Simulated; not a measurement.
# In_Si (0) in a 72-atom cell of SiO2 (P3_121), part 2 of 2

How does the lattice of SiO2 (P3_121) respond to In_Si at charge 0, and which states lie at the filling edge? The model is a cell of 72 host atoms with 1 Si taken out and 1 In put in.

Plane-wave PAW DFT, r2SCAN; relaxation and single points of a defect supercell.

So far: The starting structure; Relaxation, r2SCAN.

## 3. Single point

Level of this step: plane-wave PAW DFT, r2SCAN; single point of a neutral defect supercell on the structure relaxed with r2SCAN; PAW set soft_1.

Defect states can disperse in a cell of this size, so the energy is taken again at a 2×2×2 shifted mesh, on the relaxed structure. This run also reports how far each state near the gap is spread, and the spin density at the nuclei.

The sampling is now a 2×2×2 shifted mesh.

q0_M1.point/input.yaml

```yaml
crystal:
  checkpoint: "../q0_M1.relax.run"
  host: checkpoint
basis:
  ecutwfc: 500
  xc_grid: 2
hamiltonian:
  xc: r2scan
  pseudopotentials: { kind: paw, paw: { folder: soft_1 } }
kpoints:
  mp_grid: { grid: [2, 2, 2], shift: [0.5, 0.5, 0.5] }
magnetization:
  spin_polarized: true
  initial_magnetization: 1
  spin_locking: { lock_magnetization: hard }
scf:
  occupations: { method: fermi_dirac, width: 0.01 }
  max_iter: 100
output:
  forces: true
  eigenvalues: true
  charged_corrections:
    epsilon: [2.49, 2.49, 2.52]
    static_epsilon: [4.64, 4.64, 4.86]
    defect_position: [0.265514, 0.265514, 0.5]
  eigenstates: { localisation: true }
  populations: true
  efg: {}
checkpoint:
  read: "../q0_M1.relax.run"
  write: "../q0_M1.point.run"
  compress: false
  write_wavefunctions: false
  write_every: 100000
```

Launch:

```sh
> dft run input.yaml --threads 4 --pin off --max-ram 15073MiB --backend cpu --events-out ev --progress --plain --runs-dir out
```

Numbers of over 12 decimals in the logs are rounded to 6 here.

What it wrote:

```text
[...]
crystal.checkpoint: the structure is that of <dir>, a `relax` run, at its step 10: its result, under r2scan at a charge of 0 e; 72 atoms read, 0 with a starting moment; crystal.structure_sha256 for this input is
In: output.efg is read without spin–orbit coupling, which moves field gradients at and beside such atoms by some per cent and up to a factor of two; PAW files take it under magnetization.noncollinear and magnetization.spin_orbit
[...]
Crystal: 72 atoms, lattice volume = 908.797 Å³
Basis set: ecut = 500 eV, 23025 PW (Γ), exchange–correlation on 144×144×160 points (8 copies of the dense FFT grid, shifted against one another)
Bands: 269, of which v1, the nominal top of the filled ones, is band 197 counted from 1 (196 counted from 0)
Symmetry: 1 space group operations
[...]
k-points: 4 of 8 (time reversal used)
[...]
Stability of the state it starts from, as read at its close in the collinear treatment: not read, because the mixer in use, unlike msr1, does not test its closes by its own steps (another_mixer); its run was given moments
Starting moments: Σ|m| = 1 μB on 72 of 72 sites; this step starts from the density that it was given
[...]
SCF iter  14: F=-47687.355095 eV  HF=-47687.355095 eV  |F-HF|=6.55e-11  |Δ(HF+E_count)|=   1.04e-8  Δρ=6.58e-7 (↑4.37e-7 ↓6.58e-7)  dr2=8.95e-9  dr2_τ=1.18e-10  dr2_m=4.63e-10  M=1.000 μB ∫|m|=1.156 μB  ethr=1.07e-11  ⟨swp⟩=3.0  Hψ=4948  notcnv=0
SCF 1 converged in 14 iterations: F = -47687.355095 eV  dr2 = 8.95e-9
[...]
this state was not tested for a lower state beside it, because the mixer in use, unlike msr1, does not test its closes by its own steps (another_mixer; see scf.mixing.algorithm and scf.lower_state_search)
SCF converged after 14 iterations
Magnetization: 1.0000 μB (197.0000 up, 196.0000 down)
Absolute magnetization: 1.1569 μB (∫|ρ↑−ρ↓|, with the PAW one-centre terms)
[...]
Per-site moments (μB) at R_I (Å): [(-0.000233292, 0.666535), (-0.00116948, 0.660782), (-0.000129714, 0.664864), [... 69 left out ...]
Free energy (F): -47687.355095 eV
[...]
Internal energy: -47687.348262 eV  (E = F + TS)
E sigma→0 (E₀):  -47687.351678 eV
Entropy (-TS):   -0.006834 eV (-0.095 meV/atom)
Fermi energy:    2.486692 (↑ 5.339375, ↓ 2.486692) eV
[...]
--- Forces (eV/Å), atoms counted from 1 ---
  atom   1  Si    -0.01051477     0.00371843    -0.01474219
  atom   2  Si    -0.00576120    -0.01403509    -0.01231040
  [... 1 atom left out ...]
  atom   4  O     -0.00743605    -0.00662079    -0.00601374
  [... 4 atoms left out ...]
  atom   9  O      0.00910358    -0.01071704    -0.01863783
  atom  10  In     0.00450637     0.02366801     0.02069300
  [... 1 atom left out ...]
  atom  12  Si    -0.02846767     0.00845413    -0.00720970
  [... 1 atom left out ...]
  atom  14  O     -0.00315145     0.00153569     0.02209943
  [... 1 atom left out ...]
  atom  16  O      0.01119175    -0.02156127     0.00857690
  [... 13 atoms left out ...]
  atom  30  Si    -0.00636464     0.00060556    -0.03516691
  [... 7 atoms left out ...]
  atom  38  Si    -0.00321511     0.00025427     0.01316418
  [... 6 atoms left out ...]
  atom  45  O      0.00433623    -0.00381657    -0.01008219
  [... 27 atoms left out ...]
  max |Σ_I F_I| component: 8.89e-4 eV/Å
--- PAW observables at the nuclei: V_zz in 10²¹ V/m², potentials from the cell's mean, atoms counted from 1 ---
  [... 2 lines on atoms farther from the defect left out ...]
  atom   2  Si V_zz =    -1.590983   η = 0.2511   by run symmetry: allowed
            electrostatic potential = -1354.716317 V   contact ρ = 12845.795827 e/Å³   contact ρ_s (e/Å³): all electrons -0.085440, valence -0.083062
  [... 2 lines on atoms farther from the defect left out ...]
  atom   4  O  V_zz =    +6.881576   η = 0.8465   by run symmetry: allowed
[...]
atom   9  O  V_zz =    +4.833365   η = 0.4352   by run symmetry: allowed
[...]
atom  10  In V_zz =    +4.060558   η = 0.9470   by run symmetry: allowed
[...]
atom  12  Si V_zz =    -1.561289   η = 0.2590   by run symmetry: allowed
[...]
atom  14  O  V_zz =    +4.794369   η = 0.5099   by run symmetry: allowed
[...]
atom  16  O  V_zz =    +6.887043   η = 0.8687   by run symmetry: allowed
[...]
atom  30  Si V_zz =    -1.536170   η = 0.5502   by run symmetry: allowed
[...]
atom  38  Si V_zz =    -1.527420   η = 0.5836   by run symmetry: allowed
[...]
atom  45  O  V_zz =    +8.431831   η = 0.1837   by run symmetry: allowed
[...]
--- Band table (eV; the first three rows and the last of 8) ---
[...]
[... further k-points left out ...]
--- Löwdin populations: 72 sites ---
  site symbol       q [e]    m [muB]
     0     Si      2.1967    -0.0019
     1     Si      2.2275    -0.0094
  [... 1 atom left out ...]
     3      O      6.7363     0.1925
  [... 4 atoms left out ...]
     8      O      6.7519     0.1593
     9     In     11.6042    -0.0204
  [... 1 atom left out ...]
    11     Si      2.2271    -0.0097
  [... 1 atom left out ...]
    13      O      6.7501     0.1646
  [... 1 atom left out ...]
    15      O      6.7337     0.1991
  [... 13 atoms left out ...]
    29     Si      2.2275    -0.0095
  [... 7 atoms left out ...]
    37     Si      2.2280    -0.0092
  [... 6 atoms left out ...]
    44      O      6.7802     0.0229
  [... 27 atoms left out ...]
  spilling = 0.013066 (of n_electrons = 393.000000)
```

Wall time 4.4 min (4 threads of Intel Xeon Platinum 8375C at 2.90GHz (Ice Lake), shared host); peak memory 6.4 GiB.

The column dr2 measures how far the density is from self-consistency, as an energy; F and HF (Harris–Foulkes) agree once it is small.

Under r2SCAN at a 2×2×2 shifted mesh the largest force component on this structure is 0.04 eV/Å.

From eigenstates.tsv, first k-point; energies on the run's zero. The participation number counts the atoms that a state is spread over, of 72; bands count from 0.

```csv
spin,band,energy (eV),occupation,participation,largest share on,share
down,190,2.081,1.00,34.8,O9,0.06
down,191,2.098,1.00,39.5,O63,0.06
down,192,2.127,1.00,33.1,O16,0.08
down,193,2.290,1.00,10.3,O4,0.21
down,194,2.432,1.00,8.2,O14,0.23
down,195,2.459,0.94,6.1,O9,0.35
down,196,2.511,0.08,9.6,O16,0.18
down,197,8.672,0.00,7.5,In10,0.30
down,198,9.832,0.00,59.3,In10,0.03
down,199,10.323,0.00,56.9,O32,0.03
down,200,10.444,0.00,50.6,O5,0.04
up,191,2.054,1.00,37.2,O9,0.05
up,192,2.070,1.00,29.4,O68,0.08
up,193,2.105,1.00,38.4,O9,0.06
up,194,2.113,1.00,30.0,O14,0.09
up,195,2.148,1.00,23.4,O9,0.11
up,196,2.208,1.00,23.4,O4,0.10
up,197,8.594,0.00,7.1,In10,0.31
up,198,9.817,0.00,59.9,In10,0.03
up,199,10.310,0.00,56.7,O32,0.03
up,200,10.427,0.00,50.5,O5,0.04
up,201,10.767,0.00,51.4,O67,0.04
```

Valence electrons by atom (Löwdin), nearest atoms first, with the excess over far atoms of the same element, which can also hold differences between inequivalent host sites (the log counts sites from 0):

```csv
atom,distance from the centre (Å),electrons,excess
In10,0.19,11.604,-
O16,1.90,6.734,-0.055
O4,1.90,6.736,-0.053
O14,2.10,6.750,-0.039
O9,2.11,6.752,-0.037
Si2,3.12,2.228,0.028
Si12,3.13,2.227,0.028
Si30,3.29,2.227,0.028
```

The largest moments in the atoms' spheres: O16 0.14, O4 0.14, O14 0.12, O9 0.11, O35 0.03, O42 0.03 μB.

Isotropic hyperfine couplings from the contact spin densities (Fermi contact term with core polarisation, no dipolar part), the largest:

```csv
atom,isotope,distance from the centre (Å),contact spin density (e/Å³),A (MHz)
In10,115In,0.19,-1.85,-270.8
O16,17O,1.90,0.139,-12.5
O4,17O,1.90,0.133,-12.0
Si12,29Si,3.13,-0.0881,11.6
Si30,29Si,3.29,-0.0859,11.3
Si2,29Si,3.12,-0.0854,11.3
O14,17O,2.10,0.123,-11.0
Si38,29Si,3.29,-0.0833,11.0
O9,17O,2.11,0.118,-10.6
O13,17O,4.38,0.0331,-3.0
```

From the caveats of place-levels on the r2SCAN run of this state at a 2×2×2 shifted mesh, each cut to its opening words:

- charge 0 (1 μB): its displacements don't fall off away from the defect: farther atoms stand 0.087 Å off the host's places
- charge 0 (1 μB): flagged: stability check not made

## 4. Results

| Property | Result |
| --- | --- |
| charge | 0 |
| total moment | 1.00 μB, locked in the input |
| energy gained in the first finished relaxation of this state as set up | 14.95 eV, from the randomly displaced start |
| largest displacement from the ideal sites | 0.54 Å |
| neighbours of In10 | O 1.99, O 1.99, O 2.01, O 2.01, Si 3.22, Si 3.22, Si 3.23, Si 3.24 Å |
| move of In10 off its site | 0.19 Å |
| states at the filling edge | filled in part |
| largest moment in an atom's sphere | 0.14 μB on O16; 1 other comes within a tenth of that |

At charge 0 the cell relaxes by 14.95 eV from its start (a figure that depends in part on that start) in its first finished relaxation; after the last one (r2SCAN) atoms stand up to 0.54 Å from the ideal sites. place-levels (r2SCAN) holds charge 0 at 1 μB, and puts (+1/0) at 0.00 eV (with band filling) and (0/−1) at 0.80 eV above the valence top, with a gap of 6.60 eV. The energy fell by 14.955 eV from the randomly displaced start; against the sites as typed, O9 ends farthest off, by 0.54 Å, once the mean shift is taken out. Under r2SCAN at a 2×2×2 shifted mesh, some levels at the filling edge are filled in part, under a smearing of 0.01 eV. Keep in mind: r2SCAN makes the gap too small and tends to spread out bound carriers; spin–orbit coupling, which can matter with heavy atoms, is left out.

[Logs are printed without paths, hosts, clocks, repeated set-up lines and the standing remarks that a program may print on its own settings, such as how far it seeks lower states.]

[Hosts, paths, dates, database ids (printed as entryN), source tags and the programs' standing remarks are cut or masked in the printed files.]

[A defect's name tells the site on which it was built; relaxed atoms can leave that site.]

[For some hosts the program warned that the k-mesh of the response run may be too coarse for force constants and the static dielectric constant; such warnings are not shown here.]
